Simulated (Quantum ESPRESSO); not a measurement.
# Monolayer H-MoTe2: surface electronic structure, part 7 of 10

Wanted: the bands by layer, the work function or ionisation potential, and valence spectra of monolayer H-MoTe2.

Measurements to set the runs against:
- Band energy, valence band maximum at K minus valence band top at Gamma: 0.615 eV (ARPES (He I, 21.2 eV); pristine exfoliated monolayer, measured at 30-40 K). “Direct Measurement of the Electronic Structure and band gap nature of atomic-layer-thick 2H-MoTe2”, 2020, arxiv:2001.05894.
- Spin–orbit splitting, valence band spin splitting at K: 212 meV (ARPES, Gaussian fit of EDC; pristine exfoliated monolayer, measured at 30-40 K). “Direct Measurement of the Electronic Structure and band gap nature of atomic-layer-thick 2H-MoTe2”, 2020, arxiv:2001.05894.

Quantum ESPRESSO 7.5; DFT, PBE, plane waves, ultrasoft GBRV pseudopotentials, scalar-relativistic (the session's first sound run).

So far. Step 2 (The crystal that the slab is cut from: self-consistent …): The run ends at a pressure of 3.77 GPa, with forces up to 0.30 eV/Å.

## Step 8: Bands by layer (continued)

States with weight above 0.08 nearest the zero at K of the zone, within the window kept, -5.5 to 4.3 eV (levels that the program groups as degenerate share a row):

| E (eV) | weight, total | weight, top | weight, middle |
| --- | --- | --- | --- |
| -4.47 | 1.00 | 0.33 | 0.06 |
| -3.89 | 1.00 | 0.31 | 0.14 |
| -3.06 | 1.00 | 0.41 | 0.02 |
| -2.96 | 1.00 | 0.25 | 0.33 |
| -1.82 | 1.00 | 0.27 | 0.17 |
| 0.00 | 1.00 | 0.10 | 0.66 |
| 1.16 | 1.00 | 0.05 | 0.58 |
| 1.74 | 1.00 | 0.27 | 0.27 |
| 2.53 | 1.00 | 0.13 | 0.56 |
| 4.08 | 1.00 | 0.18 | 0.27 |

States with weight above 0.08 nearest the zero at Γ of the zone, within the window kept, -5.5 to 4.3 eV (levels that the program groups as degenerate share a row):

| E (eV) | weight, total | weight, top | weight, middle |
| --- | --- | --- | --- |
| -5.06 | 1.00 | 0.22 | 0.37 |
| -1.88 | 1.00 | 0.33 | 0.06 |
| -1.62 | 2.00 | 0.17 | 1.19 |
| -0.85 | 2.00 | 0.26 | 0.63 |
| -0.56 | 1.00 | 0.20 | 0.26 |
| 3.11 | 2.00 | 0.70 | 0.20 |
| 3.36 | 2.00 | 0.74 | 0.31 |
| 3.80 | 1.00 | 0.21 | 0.01 |
| 4.27 | 1.00 | 0.29 | 0.01 |

States with weight above 0.08 nearest the zero at M of the zone, within the window kept, -5.5 to 4.3 eV (levels that the program groups as degenerate share a row):

| E (eV) | weight, total | weight, top | weight, middle |
| --- | --- | --- | --- |
| -3.38 | 1.00 | 0.22 | 0.38 |
| -2.29 | 1.00 | 0.20 | 0.22 |
| -1.75 | 1.00 | 0.30 | 0.14 |
| -0.79 | 1.00 | 0.16 | 0.38 |
| -0.27 | 1.00 | 0.33 | 0.12 |
| 1.47 | 1.00 | 0.07 | 0.73 |
| 1.74 | 1.00 | 0.12 | 0.51 |
| 3.21 | 1.00 | 0.24 | 0.20 |
| 3.63 | 1.00 | 0.33 | 0.20 |
| 3.88 | 1.00 | 0.24 | 0.33 |

## Step 9: With spin–orbit coupling: self-consistent run

This step: DFT, PBE, plane waves, norm-conserving PseudoDojo pseudopotentials, with spin-orbit coupling (Quantum ESPRESSO 7.5).

Spin–orbit coupling splits and shifts levels of heavy atoms, so the bands are solved again with spinors.

scf.in

```
&control
  calculation = 'scf'
  prefix = 'pes'
  outdir = './tmp'
  pseudo_dir = './pp'
  tprnfor = .true.
/
&system
  ibrav = 0
  nat = 3
  ntyp = 2
  ecutwfc = 80.0
  ecutrho = 320.0
  occupations = 'smearing'
  nbnd = 62
  smearing = 'fd'
  degauss = 0.00147
  noncolin = .true.
  lspinorb = .true.
/
&electrons
  conv_thr = 3e-09
  mixing_beta = 0.3
  electron_maxstep = 120
  mixing_mode = 'local-TF'
/
ATOMIC_SPECIES
Te 127.6000 Te.upf
Mo 95.9500 Mo.upf
CELL_PARAMETERS angstrom
 3.518199740 0.000000000 0.000000000
 -1.759099870 3.046848930 0.000000000
 0.000000000 0.000000000 18.605186640
ATOMIC_POSITIONS crystal
Te 0.666666670 0.333333330 0.597806720
Mo 0.333333330 0.666666670 0.500000000
Te 0.666666670 0.333333330 0.402193280
K_POINTS automatic
12 12 1 0 0 0
```

Started as:

```console
$ OMP_NUM_THREADS=1 mpirun -n 8 pw.x -nk 8 -in scf.in > scf.out
```

The log of the run:

```text
[banner, memory and clock lines left out]
Program PWSCF v.7.5 starts

          URL

     Message from routine setup:
     using ibrav=0 with symmetry is DISCOURAGED, use correct ibrav instead

     G-vector sticks info

     bravais-lattice index     =            0
     lattice parameter (alat)  =       6.6484  a.u.
     unit-cell volume          =    1345.8667 (a.u.)^3
     number of atoms/cell      =            3
     number of atomic types    =            2
     number of electrons       =        46.00
     number of Kohn-Sham states=           62
     kinetic-energy cutoff     =      80.0000  Ry
     charge density cutoff     =     320.0000  Ry
     scf convergence threshold =      3.0E-09
     mixing beta               =       0.3000
     number of iterations used =            8  local-TF  mixing
     Exchange-correlation= PBE
                           (   1   4   3   4   0   0   0)
     Non magnetic calculation with spin-orbit

     celldm(1)=   6.648434  celldm(2)=   0.000000  celldm(3)=   0.000000
     celldm(4)=   0.000000  celldm(5)=   0.000000  celldm(6)=   0.000000

     crystal axes: (cart. coord. in units of alat)
               a(1) = (   1.000000   0.000000   0.000000 )
               a(2) = (  -0.500000   0.866025   0.000000 )
               a(3) = (   0.000000   0.000000   5.288269 )

     reciprocal axes: (cart. coord. in units 2 pi/alat)
               b(1) = (  1.000000  0.577351 -0.000000 )
               b(2) = (  0.000000  1.154701  0.000000 )
               b(3) = (  0.000000 -0.000000  0.189098 )

     PseudoPot. # 1 for Te read from file:
     ./pp/Te.upf
     Pseudo is Norm-conserving + core correction, Zval = 16.0
     Generated using ONCVPSP code by D. R. Hamann
     Using radial grid of 1324 points, 10 beta functions with:
                l(1) =   0
                l(2) =   0
                l(3) =   1
                l(4) =   1
                l(5) =   1
                l(6) =   1
                l(7) =   2
                l(8) =   2
                l(9) =   2
               l(10) =   2

     PseudoPot. # 2 for Mo read from file:
     ./pp/Mo.upf
     Pseudo is Norm-conserving + core correction, Zval = 14.0
     Generated using ONCVPSP code by D. R. Hamann
     Using radial grid of 1640 points, 10 beta functions with:
                l(1) =   0
                l(2) =   0
                l(3) =   1
                l(4) =   1
                l(5) =   1
                l(6) =   1
                l(7) =   2
                l(8) =   2
                l(9) =   2
               l(10) =   2

     atomic species   valence    mass     pseudopotential
     Te               16.00   127.60000     Te( 1.00)
     Mo               14.00    95.95000     Mo( 1.00)

     12 Sym. Ops. (no inversion) found

   Cartesian axes

     site n.     atom                  positions (alat units)
         1        Te     tau(   1) = (   0.5000000   0.2886750   3.1613627  )
         2        Mo     tau(   2) = (  -0.0000000   0.5773500   2.6441345  )
         3        Te     tau(   3) = (   0.5000000   0.2886750   2.1269063  )

     number of k points=    19  Fermi-Dirac smearing, width (Ry)=  0.0015
                       cart. coord. in units 2pi/alat
        k(    1) = (   0.0000000   0.0000000   0.0000000), wk =   0.0069444
        k(    2) = (   0.0000000   0.0962251   0.0000000), wk =   0.0416667
        k(    3) = (   0.0000000   0.1924502   0.0000000), wk =   0.0416667
        k(    4) = (   0.0000000   0.2886753   0.0000000), wk =   0.0416667
        k(    5) = (   0.0000000   0.3849004   0.0000000), wk =   0.0416667
        k(    6) = (   0.0000000   0.4811254   0.0000000), wk =   0.0416667
        k(    7) = (   0.0000000  -0.5773505   0.0000000), wk =   0.0208333
        k(    8) = (   0.0833333   0.1443376   0.0000000), wk =   0.0416667
        k(    9) = (   0.0833333   0.2405627   0.0000000), wk =   0.0833333
        k(   10) = (   0.0833333   0.3367878   0.0000000), wk =   0.0833333
        k(   11) = (   0.0833333   0.4330129   0.0000000), wk =   0.0833333
        k(   12) = (   0.0833333   0.5292380   0.0000000), wk =   0.0833333
        k(   13) = (   0.1666667   0.2886753   0.0000000), wk =   0.0416667
        k(   14) = (   0.1666667   0.3849004   0.0000000), wk =   0.0833333
        k(   15) = (   0.1666667   0.4811254   0.0000000), wk =   0.0833333
        k(   16) = (   0.1666667   0.5773505   0.0000000), wk =   0.0416667
        k(   17) = (   0.2500000   0.4330129   0.0000000), wk =   0.0416667
        k(   18) = (   0.2500000   0.5292380   0.0000000), wk =   0.0833333
        k(   19) = (   0.3333333   0.5773505   0.0000000), wk =   0.0138889

     Dense  grid:   129975 G-vectors     FFT dimensions: (  40,  40, 216)

     Initial potential from superposition of free atoms

     starting charge      45.9981, renormalised to      46.0000

     negative rho (up, down):  3.971E-05 0.000E+00
     Starting wfcs are   56 randomized atomic wfcs +    6 random wfcs

     per-process dynamical memory:   271.4 Mb

     Self-consistent Calculation

     iteration #  1     ecut=    80.00 Ry     beta= 0.30
     Davidson diagonalization with overlap
     ethr =  1.00E-02,  avg # of iterations =  6.5

     Threshold (ethr) on eigenvalues was too large:
     Diagonalizing with lowered threshold

     Davidson diagonalization with overlap
     ethr =  3.54E-04,  avg # of iterations =  4.9

     total energy              =    -559.86228672 Ry
     estimated scf accuracy    <       0.17016806 Ry

     iteration #  2     ecut=    80.00 Ry     beta= 0.30
     Davidson diagonalization with overlap
     ethr =  3.70E-04,  avg # of iterations =  1.4

     total energy              =    -559.84214654 Ry
     estimated scf accuracy    <       0.08267127 Ry

     iteration #  3     ecut=    80.00 Ry     beta= 0.30
     Davidson diagonalization with overlap
     ethr =  1.80E-04,  avg # of iterations =  3.2

     total energy              =    -559.84153692 Ry
     estimated scf accuracy    <       0.03327043 Ry

     iteration #  4     ecut=    80.00 Ry     beta= 0.30
     Davidson diagonalization with overlap
     ethr =  7.23E-05,  avg # of iterations =  4.8

     total energy              =    -559.84080004 Ry
     estimated scf accuracy    <       0.01580305 Ry

     iteration #  5     ecut=    80.00 Ry     beta= 0.30
     Davidson diagonalization with overlap
     ethr =  3.44E-05,  avg # of iterations =  3.1

     total energy              =    -559.84190541 Ry
     estimated scf accuracy    <       0.00162515 Ry

     iteration #  6     ecut=    80.00 Ry     beta= 0.30
     Davidson diagonalization with overlap
     ethr =  3.53E-06,  avg # of iterations =  8.3

     total energy              =    -559.84188739 Ry
     estimated scf accuracy    <       0.00084459 Ry

     iteration #  7     ecut=    80.00 Ry     beta= 0.30
     Davidson diagonalization with overlap
     ethr =  1.84E-06,  avg # of iterations =  2.3

     total energy              =    -559.84184480 Ry
     estimated scf accuracy    <       0.00045712 Ry

     iteration #  8     ecut=    80.00 Ry     beta= 0.30
     Davidson diagonalization with overlap
     ethr =  9.94E-07,  avg # of iterations =  6.8

     total energy              =    -559.84189523 Ry
     estimated scf accuracy    <       0.00018734 Ry

     iteration #  9     ecut=    80.00 Ry     beta= 0.30
     Davidson diagonalization with overlap
     ethr =  4.07E-07,  avg # of iterations =  1.9

     negative rho (up, down):  4.136E-04 0.000E+00

     total energy              =    -559.84197718 Ry
     estimated scf accuracy    <       0.00011726 Ry

     iteration # 10     ecut=    80.00 Ry     beta= 0.30
     Davidson diagonalization with overlap
     ethr =  2.55E-07,  avg # of iterations =  6.4

     negative rho (up, down):  1.604E-04 0.000E+00

     total energy              =    -559.84199426 Ry
     estimated scf accuracy    <       0.00001509 Ry

     iteration # 11     ecut=    80.00 Ry     beta= 0.30
     Davidson diagonalization with overlap
     ethr =  3.28E-08,  avg # of iterations =  3.6

     negative rho (up, down):  1.300E-05 0.000E+00

     total energy              =    -559.84200220 Ry
     estimated scf accuracy    <       0.00000432 Ry

     iteration # 12     ecut=    80.00 Ry     beta= 0.30
     Davidson diagonalization with overlap
     ethr =  9.40E-09,  avg # of iterations =  8.0

     negative rho (up, down):  5.107E-06 0.000E+00

     total energy              =    -559.84200275 Ry
     estimated scf accuracy    <       0.00000035 Ry

     iteration # 13     ecut=    80.00 Ry     beta= 0.30
     Davidson diagonalization with overlap
     ethr =  7.57E-10,  avg # of iterations =  2.0

     total energy              =    -559.84200312 Ry
     estimated scf accuracy    <       0.00000008 Ry

     iteration # 14     ecut=    80.00 Ry     beta= 0.30
     Davidson diagonalization with overlap
     ethr =  1.67E-10,  avg # of iterations =  2.5

     negative rho (up, down):  9.677E-07 0.000E+00

     total energy              =    -559.84200319 Ry
     estimated scf accuracy    <          4.6E-09 Ry

     iteration # 15     ecut=    80.00 Ry     beta= 0.30
     Davidson diagonalization with overlap
     ethr =  1.00E-11,  avg # of iterations =  2.1

     End of self-consistent calculation

          k = 0.0000 0.0000 0.0000 ( 16337 PWs)   bands (ev):

   -58.9212 -58.9212 -35.6457 -35.6457 -35.6422 -35.6422 -35.5959 -35.5959
   -35.5885 -35.5885 -34.7357 -34.7357 -34.1911 -34.1911 -34.1773 -34.1773
   -34.1523 -34.1523 -34.1407 -34.1407 -34.1227 -34.1227 -34.1096 -34.1096
   -32.2658 -32.2658 -32.1593 -32.1593 -10.9178 -10.9178  -9.9964  -9.9964
    -3.2899  -3.2899  -0.2819  -0.2819   0.1561   0.1561   0.2238   0.2238
     0.7186   0.7186   1.0312   1.0312   1.2426   1.2426   4.5325   4.5325
     4.8243   4.8243   5.1998   5.1998   5.4502   5.4502   5.8544   5.8544
     6.2674   6.2674   7.0821   7.0821   8.1531   8.1532

          k = 0.0000 0.0962 0.0000 ( 16333 PWs)   bands (ev):

   -58.9206 -58.9206 -35.6451 -35.6451 -35.6420 -35.6420 -35.5955 -35.5955
   -35.5888 -35.5888 -34.7401 -34.7401 -34.1910 -34.1910 -34.1778 -34.1778
   -34.1512 -34.1512 -34.1398 -34.1398 -34.1222 -34.1222 -34.1080 -34.1080
   -32.2655 -32.2655 -32.1653 -32.1653 -10.8205 -10.8205  -9.9279  -9.9279
    -3.1837  -3.1837  -0.4157  -0.4157  -0.0282  -0.0282   0.2369   0.2369
     0.6714   0.6714   1.0112   1.0112   1.2411   1.2411   4.3294   4.3294
     4.4404   4.4404   5.0410   5.0410   5.0878   5.0878   6.0236   6.0236
     6.3835   6.3835   7.2344   7.2344   8.5586   8.5586

          k = 0.0000 0.1925 0.0000 ( 16329 PWs)   bands (ev):

   -58.9190 -58.9190 -35.6437 -35.6437 -35.6415 -35.6415 -35.5943 -35.5943
   -35.5894 -35.5894 -34.7521 -34.7521 -34.1906 -34.1906 -34.1780 -34.1780
[...]
6.7216   6.7216   7.5531   7.5531   9.0791   9.0791

          k = 0.0000 0.2887 0.0000 ( 16294 PWs)   bands (ev):

[...]
7.2493   7.2493   7.9970   7.9971   8.7244   8.7244

          k = 0.0000 0.3849 0.0000 ( 16252 PWs)   bands (ev):

[...]
7.5622   7.5622   7.7815   7.7815   8.4122   8.4122

          k = 0.0000 0.4811 0.0000 ( 16240 PWs)   bands (ev):

[...]
7.7300   7.7300   7.9859   7.9861   8.5708   8.5708

          k = 0.0000-0.5774 0.0000 ( 16246 PWs)   bands (ev):

[...]
7.7096   7.7096   8.3054   8.3054   8.4487   8.4487

          k = 0.0833 0.1443 0.0000 ( 16341 PWs)   bands (ev):

[...]
6.6108   6.6155   7.4622   7.4693   9.0272   9.0302

          k = 0.0833 0.2406 0.0000 ( 16299 PWs)   bands (ev):

[...]
7.0528   7.0583   7.8651   7.8733   9.2876   9.3202

          k = 0.0833 0.3368 0.0000 ( 16255 PWs)   bands (ev):

[...]
7.6426   7.6458   8.2719   8.3033   8.4529   8.4635

          k = 0.0833 0.4330 0.0000 ( 16246 PWs)   bands (ev):

[...]
7.8722   7.8866   8.1120   8.1134   8.8938   8.8988

          k = 0.0833 0.5292 0.0000 ( 16221 PWs)   bands (ev):

[...]
8.2565   8.2846   8.5080   8.5240   8.7904   8.7993

          k = 0.1667 0.2887 0.0000 ( 16259 PWs)   bands (ev):

[...]
7.5730   7.5770   8.3772   8.3875   8.8850   8.8922

          k = 0.1667 0.3849 0.0000 ( 16228 PWs)   bands (ev):

[...]
7.9427   7.9974   8.1652   8.1689   9.0308   9.0363

          k = 0.1667 0.4811 0.0000 ( 16239 PWs)   bands (ev):

[...]
8.5139   8.5205   8.5368   8.5606   9.1054   9.1687

          k = 0.1667 0.5774 0.0000 ( 16228 PWs)   bands (ev):

[...]
8.5859   8.6013   8.7954   8.8567   9.2578   9.3056

          k = 0.2500 0.4330 0.0000 ( 16237 PWs)   bands (ev):

[...]
8.0975   8.1687   8.6098   8.6128   8.7861   8.8125

          k = 0.2500 0.5292 0.0000 ( 16266 PWs)   bands (ev):

[...]
3.6570   3.7235   3.9545   4.0781   5.6183   5.6847   6.5433   6.5821
     7.6808   7.7528   8.8331   8.8525   9.5393   9.5551

          k = 0.3333 0.5774 0.0000 ( 16314 PWs)   bands (ev):

   -58.9109 -58.9109 -35.6449 -35.6386 -35.6340 -35.6335 -35.5976 -35.5927
   -35.5882 -35.5842 -34.8157 -34.7990 -34.1793 -34.1783 -34.1778 -34.1751
   -34.1598 -34.1432 -34.1428 -34.1220 -34.1203 -34.1116 -34.0896 -34.0718
   -32.2781 -32.2640 -32.2497 -32.2432  -8.5821  -8.5470  -8.3751  -8.3721
    -3.0030  -2.8766  -2.6738  -2.5148  -2.2900  -1.9754  -1.6488  -1.1589
    -1.0644  -1.0567  -0.0616  -0.0334   1.6373   1.8543   2.8801   2.9166
     3.5201   3.5895   4.2251   4.3587   5.7772   5.8467   6.8362   6.8451
     6.8950   6.8974   9.0519   9.0894  10.0787  10.1420

     the Fermi energy is     2.4731 ev

!    total energy              =    -559.84200319 Ry
     estimated scf accuracy    <          1.5E-09 Ry
     smearing contrib. (-TS)   =      -0.00000000 Ry
     internal energy E=F+TS    =    -559.84200319 Ry

     The total energy is F=E-TS. E is the sum of the following terms:
     one-electron contribution =   -2198.70342171 Ry
     hartree contribution      =    1101.33575272 Ry
     xc contribution           =    -119.15017676 Ry
     ewald contribution        =     656.67584255 Ry

     convergence has been achieved in  15 iterations

     Forces acting on atoms (cartesian axes, Ry/au):

     atom    1 type  1   force =     0.00000000    0.00000000    0.00459319
     atom    2 type  2   force =     0.00000000    0.00000000    0.00000000
     atom    3 type  1   force =    -0.00000000   -0.00000000   -0.00459319

     Total force =     0.006496     Total SCF correction =     0.000082

     XML data file, charge density, pseudopotentials, collected wavefunctions

                                        0.00s GPU  (     256 calls)
```

Elapsed: 3.9 min, on 8 MPI ranks of Arm Neoverse V1, shared host; 31 min of CPU time.

Numbers from this step:

- free energy: -7617.0385 eV
- Fermi energy: 2.473 eV
- gap on the k-mesh: 1.026 eV

## Step 10: With spin–orbit coupling: planar potential

pp.x writes the bare plus Hartree potential and average.x takes its planar mean, whose flat part in the vacuum is the vacuum level.

pp.in

```
&inputpp
  prefix = 'pes'
  outdir = './tmp'
  filplot = 'v.dat'
  plot_num = 11
/
```

average.in

```
1
v.dat
1.0
400
3
3.779
```

Started as:

```console
$ OMP_NUM_THREADS=1 pp.x -in pp.in > pp.out
$ OMP_NUM_THREADS=1 average.x < average.in > average.out
```

The log of the run:

```text
[banner, memory and clock lines left out]
Program POST-PROC v.7.5 starts

          URL

     ./tmp/pes.save/

     IMPORTANT: XC functional enforced from input :
     Exchange-correlation= PBE
                           (   1   4   3   4   0   0   0)
     Any further DFT definition will be discarded
     Please, verify this is what you really want

     G-vector sticks info

     Calling punch_plot, plot_num =  11
     Writing data to file  v.dat
     Message from routine chdens:
     namelist plot not found or invalid, exiting
```

Wall time 1.9 s (1 MPI rank).

Numbers from this step:

| Item | Value |
| --- | --- |
| ionisation potential, upper face | 4.715 eV |
| upper vacuum level less the lowest empty level (Kohn–Sham affinity) | 3.689 eV |
| ionisation potential, lower face | 4.715 eV |

From the valence-band maximum. The planar mean, electrostatic potential by z:

| z (Å) | planar mean, electrostatic potential (eV) |
| --- | --- |
| 0 | 4.71 |
| 1 | 4.71 |
| 2 | 4.71 |
| 3 | 4.71 |
| 4 | 4.71 |
| 5 | 4.65 |
| 6 | 3.65 |
| 7 | -8.88 |
| 8 | -9.06 |
| 9 | -17.8 |
| 10 | -5.47 |
| 11 | -15.4 |
| 12 | -0.852 |
| 13 | 4.36 |
| 14 | 4.69 |
| 15 | 4.71 |
| 16 | 4.71 |
| 17 | 4.71 |
| 18 | 4.71 |

(Continued in part 8 of 10.)

[Logs are printed without paths, hosts, clocks, repeated set-up lines and the standing remarks that a program may print on its own settings, such as how far it seeks lower states.]

[Hosts, paths, dates, database ids (printed as entryN), source tags and the programs' standing remarks are cut or masked in the printed files.]

[Maps of the electrostatic potential energy from the unnamed code leave out the sawtooth potential of an applied field or a dipole correction, so their vacuum need not be flat; work functions include it.]
